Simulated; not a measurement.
# Magnetic state of KRuF6 from several starts, part 2 of 2

Aim: find out whether KRuF6 carries moments, and which collinear order costs least.

Plane-wave spin-polarised DFT; first run at PBEsol; each input names its own settings.

So far, largest site moment (μB): step 2 (run 1 (ferro +)) 1.53; step 3 (start 2: antiferro q=(1/2,1/2,1/2) +−) 1.52.

## (4) Order 3, typed as antiferro q=(0,0,1/2) +−

Level of this step: PBEsol; plane-wave spin-polarised DFT, collinear, default PAW files, self-consistent single point.

A self-consistent run from these starting moments shows which magnetic state they lead to.

This order needs a doubled cell of 16 atoms.

This run holds the same structure in another cell (a 9.921 → 4.960 Å, b 6.510 → 4.960 Å, c 6.510 → 9.921 Å, α 70.2 → 98.0°, β 49.0 → 98.0°, γ 49.0 → 98.0°).

Contents of input.yaml:

```yaml
crystal:
  lattice:
    - [3.7431099244, 2.1610855224, 2.4339904309]
    - [-3.7431099244, 2.1610855224, 2.4339904309]
    - [0.0, -8.6443420898, 4.8679808618]
  atoms:
    - { symbol: K, position: [0.5, 0.5, 0.25] }
    - { symbol: K, position: [0.5, 0.5, 0.75] }
    - { symbol: Ru, position: [0.0, 0.0, 0.0], spin: 2.0 }
    - { symbol: Ru, position: [0.0, 0.0, 0.5], spin: -2.0 }
    - { symbol: F, position: [0.2682843, 0.2682843, 0.459538365] }
    - { symbol: F, position: [0.2682843, 0.2682843, 0.959538365] }
    - { symbol: F, position: [0.2682843, 0.91907673, 0.13414215] }
    - { symbol: F, position: [0.2682843, 0.91907673, 0.63414215] }
    - { symbol: F, position: [0.7317157, 0.08092327, 0.36585785] }
    - { symbol: F, position: [0.7317157, 0.08092327, 0.86585785] }
    - { symbol: F, position: [0.7317157, 0.7317157, 0.040461635] }
    - { symbol: F, position: [0.7317157, 0.7317157, 0.540461635] }
    - { symbol: F, position: [0.08092327, 0.7317157, 0.36585785] }
    - { symbol: F, position: [0.08092327, 0.7317157, 0.86585785] }
    - { symbol: F, position: [0.91907673, 0.2682843, 0.13414215] }
    - { symbol: F, position: [0.91907673, 0.2682843, 0.63414215] }
magnetization:
  spin_polarized: true
kpoints:
  mp_grid: { grid: [6, 6, 3] }
hamiltonian:
  xc: pbesol
scf:
  occupations: { method: fermi_dirac, width: 0.02 }
checkpoint:
  write: ground.run
  compress: false
  write_wavefunctions: false
  write_every: 100000
```

Launch:

```
$ dft run input.yaml --threads 4 --pin off --max-ram 8192MiB --backend cpu --events-out ev --progress --plain --runs-dir out
```

Numbers of over 12 decimals in the logs are rounded to 6 here.

The log of the run:

```text
[...]
Crystal: 16 atoms, lattice volume = 236.268 Å³
Basis set: ecut = 420 eV, 4645 PW (Γ)
Bands: 85, of which v1, the nominal top of the filled ones, is band 67 counted from 1 (66 counted from 0)
Symmetry: 4 space group operations
[...]
k-points: 34 of 108
[...]
Starting moments: Σ|m| = 4 μB on 2 of 16 sites
[...]
Free energy (F): -24270.901139 eV
[...]
Internal energy: -24270.901139 eV  (E = F + TS)
E sigma→0 (E₀):  -24270.901139 eV
Fermi energy:    3.283143 eV
[...]
[key lines of the parts left out:]
SCF converged after 12 iterations
Magnetization: 0.0000 μB (67.0000 up, 67.0000 down)
```

It took 13 s on 4 threads of AMD EPYC 9R14 (Zen 4), shared host; peak memory 1.4 GiB; 47 s of CPU time.

Site moment by atom:

| atom | site moment (μB) |
| --- | --- |
| K1 | 0.00 |
| K2 | 0.00 |
| Ru3 | 1.52 |
| Ru4 | -1.52 |
| F5 | -0.13 |
| F6 | 0.13 |
| F7 | 0.13 |
| F8 | -0.13 |
| F9 | -0.13 |
| F10 | 0.13 |
| F11 | 0.13 |
| F12 | -0.13 |
| F13 | -0.13 |
| F14 | 0.13 |
| F15 | 0.13 |
| F16 | -0.13 |

The run ends antiferromagnetic, with moments up to 1.52 μB, 0.320 meV an atom below the first run in free energy.

## (5) Run 4 (antiferro q=(0,1/2,1/2) +−)

This order needs a doubled cell of 16 atoms.

This run holds the same structure in another cell (b 4.960 → 9.921 Å, c 9.921 → 6.510 Å, α 98.0 → 49.0°, β 98.0 → 102.2°).

Contents of input.yaml:

```yaml
crystal:
  lattice:
    - [3.7431099244, 2.1610855224, 2.4339904309]
    - [-7.4862198488, 4.3221710448, 4.8679808618]
    - [-3.7431099244, -2.1610855225, 4.8679808618]
  atoms:
    - { symbol: K, position: [0.5, 0.0, 0.5] }
    - { symbol: K, position: [0.5, 0.5, 0.5] }
    - { symbol: Ru, position: [0.0, 0.0, 0.0], spin: 2.0 }
    - { symbol: Ru, position: [0.0, 0.5, 0.0], spin: -2.0 }
    - { symbol: F, position: [0.2682843, 0.674603785, 0.91907673] }
    - { symbol: F, position: [0.2682843, 0.174603785, 0.91907673] }
    - { symbol: F, position: [0.2682843, 0.325396215, 0.2682843] }
    - { symbol: F, position: [0.2682843, 0.825396215, 0.2682843] }
    - { symbol: F, position: [0.7317157, 0.674603785, 0.7317157] }
    - { symbol: F, position: [0.7317157, 0.174603785, 0.7317157] }
    - { symbol: F, position: [0.7317157, 0.325396215, 0.08092327] }
    - { symbol: F, position: [0.7317157, 0.825396215, 0.08092327] }
    - { symbol: F, position: [0.08092327, 0.0, 0.7317157] }
    - { symbol: F, position: [0.08092327, 0.5, 0.7317157] }
    - { symbol: F, position: [0.91907673, 0.0, 0.2682843] }
    - { symbol: F, position: [0.91907673, 0.5, 0.2682843] }
magnetization:
  spin_polarized: true
kpoints:
  mp_grid: { grid: [6, 3, 6] }
hamiltonian:
  xc: pbesol
scf:
  occupations: { method: fermi_dirac, width: 0.02 }
checkpoint:
  write: ground.run
  compress: false
  write_wavefunctions: false
  write_every: 100000
```

The log of the run:

```text
[...]
Crystal: 16 atoms, lattice volume = 236.268 Å³
Basis set: ecut = 420 eV, 4611 PW (Γ)
Bands: 85, of which v1, the nominal top of the filled ones, is band 67 counted from 1 (66 counted from 0)
Symmetry: 4 space group operations
[...]
k-points: 40 of 108
[...]
Starting moments: Σ|m| = 4 μB on 2 of 16 sites
[...]
Free energy (F): -24270.905878 eV
[...]
Internal energy: -24270.905878 eV  (E = F + TS)
E sigma→0 (E₀):  -24270.905878 eV
Fermi energy:    3.278188 eV
[...]
[key lines of the parts left out:]
SCF converged after 13 iterations
Magnetization: 0.0000 μB (67.0000 up, 67.0000 down)
```

The job ended after 15 s (4 threads; peak memory 1.4 GiB; 56 s of CPU time).

The run ends antiferromagnetic, with moments up to 1.52 μB, 0.616 meV an atom below the first run in free energy.

## (6) The states side by side

Lowest of the starts tried; no proof of the ground state. Ranking, by row:

| typed order | final state | order kept | energy over the lowest (meV an atom) | energy (meV a magnetic atom) | largest moment (μB) | net moment (μB a cell) | atoms |
| --- | --- | --- | --- | --- | --- | --- | --- |
| antiferro q=(1/2,1/2,1/2) +- | antiferromagnetic | yes | 0 | 0 | 1.519 | 0 | 16 |
| antiferro q=(0,1/2,1/2) +- | antiferromagnetic | yes | 0.309 | 2.474 | 1.521 | 0 | 16 |
| antiferro q=(0,0,1/2) +- | antiferromagnetic | yes | 0.605 | 4.843 | 1.524 | 0 | 16 |
| ferro + | ferromagnetic | yes | 0.926 | 7.406 | 1.526 | 3 | 8 |

## (7) Do the couplings give these energies?

Couplings from a run on the lowest state (constrained moments), the nearest shells, then any above a tenth of the largest J:

| pair | distance (Å) | mean J (meV) | range within the shell (meV) |
| --- | --- | --- | --- |
| Ru–Ru | 4.96 | -0.606 | 0 |
| Ru–Ru | 6.51 | 0.00132 | 0 |
| Ru–Ru | 7.30 | -0.0110 | 0 |
| Ru–Ru | 7.49 | -0.00539 | 0 |
| Ru–Ru | 8.98 | -0.0011 | 0 |
| Ru–Ru | 9.92 | 9.1e-4 | 0 |
| Ru–Ru | 10.46 | 3.0e-5 | 0 |

With E = −Σ J e·e over ordered pairs, summed pair by pair out to 10.65 Å, the orders cost (meV a magnetic atom):

| typed order | self-consistent | from the couplings |
| --- | --- | --- |
| antiferro q=(1/2,1/2,1/2) +- | 0.0 | 0.0 |
| antiferro q=(0,1/2,1/2) +- | 2.5 | 2.4 |
| antiferro q=(0,0,1/2) +- | 4.8 | 4.8 |
| ferro + | 7.4 | 7.3 |

## (8) What came out

```json
{
 "lowest state found": "antiferromagnetic (typed antiferro q=(1/2,1/2,1/2) +−)",
 "largest site moment in that state": "1.52 μB",
 "net moment a cell in that state": "0 μB",
 "next state": "antiferromagnetic, 2.47 meV a magnetic atom higher"
}
```

**Reading.** Of the runs that finished, the antiferromagnetic state from the start «antiferro q=(1/2,1/2,1/2) +−» lies lowest, with moments up to 1.52 μB, 2.5 meV a magnetic atom below the next, another antiferromagnetic state. The moments on Ru change by no more than 1 % between the orders, so they keep their size. The couplings rank the orders as the self-consistent runs do; the largest miss is 0.0760 meV, on an order at 7.41 meV.

To bear in mind: Only 4 distinct collinear end states were compared; further patterns, canted and longer-period orders are not in the ranking. The cell is a computed entry of a database, at its computed volume; whether it is the phase that this substance takes at low temperature was not checked, so the results belong to this structure alone. The self-consistent state leaves out spin–orbit coupling, though moments sit on 4d or 5d atoms.

[Logs and program files are shortened in this print: banners, set-up blocks, solver, clock and traceback lines can be left out without a mark of their own.]

[Logs are printed without paths, hosts, clocks, repeated set-up lines and the standing remarks that a program may print on its own settings, such as how far it seeks lower states.]

[Hosts, paths, dates, database ids (printed as entryN), source tags and the programs' standing remarks are cut or masked in the printed files.]

[Where a cell is said to come from a database of computed structures, the database is the Materials Project.]
